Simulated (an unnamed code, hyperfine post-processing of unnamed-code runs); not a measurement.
# Na2CoP2O7: working out a paramagnetic 31P shift

A spin-polarised calculation (DFT, PBEsol+U, plane-wave PAW, default files (PAW set soft_2), collinear spin, scalar-relativistic; the unnamed code) with all Co moments parallel (S = 1.5 each) puts a spin density ρ↑ − ρ↓ of 0.1598 e/Å³, counted along the moments, at one P nucleus (2 Co through links of 121° (2)). Take g = 2, spin-only moments and Θ = 0 K (a pure Curie law); γ/2π of 31P is 17.2515 MHz/T.

**Task.** Find the contact field, the hyperfine constant and the contact shift at 320 K and 360 K, supposing that the crystal is a paramagnet with these local moments at both.

1. A spin density ρ_s carries a moment density μB ρ_s, and the contact field is B_c = (2μ₀/3) μB ρ_s. For 1 e/Å³ that is 7.769 T, so B_c = 1.241 T.

2. With H = A S·I summed over the ions, A = γB_c/(2πS) = 17.2515 × 1.241 / 1.5 = 14.3 MHz.

3. In a field B0 the paramagnet reaches only a fraction of saturation, M/M_sat = g μB (S + 1) B0 / [3 k_B (T − Θ)]. At 320 K this is 3.4985e-03 per tesla, or 3.29 % at 9.4 T.

4. The shift is that fraction of B_c over B0, so B0 drops out: δ = 1.241 × 3.4985e-03 × 10⁶ = 4340 ppm at 320 K.

5. At 360 K it scales by (320 − Θ)/(360 − Θ) = 0.889, to 3860 ppm.

6. The sign says that the spin at the nucleus is parallel to the Co moments, as where half-filled orbitals delocalise onto the site. Over this level and the 2 others of the session's ladder with the same moment and an open gap (any hybrids aside), the field runs from 1.17 to 1.24 T. Spin flips in this cell gave a rough Θ of -42 K, not relied on, which would scale the first shift by 0.88. Orbital and pseudocontact parts are not included.

The run (unnamed code, SCF and fields at the nuclei, PBEsol+U, spin-polarised, Na2CoP2O7, 24 atoms, k-mesh 3×3×5, cutoff 420 eV) took 48 s on 4 threads of Arm Neoverse V1, shared host.

[Hosts, paths, dates, database ids (printed as entryN), source tags and the programs' standing remarks are cut or masked in the printed files.]
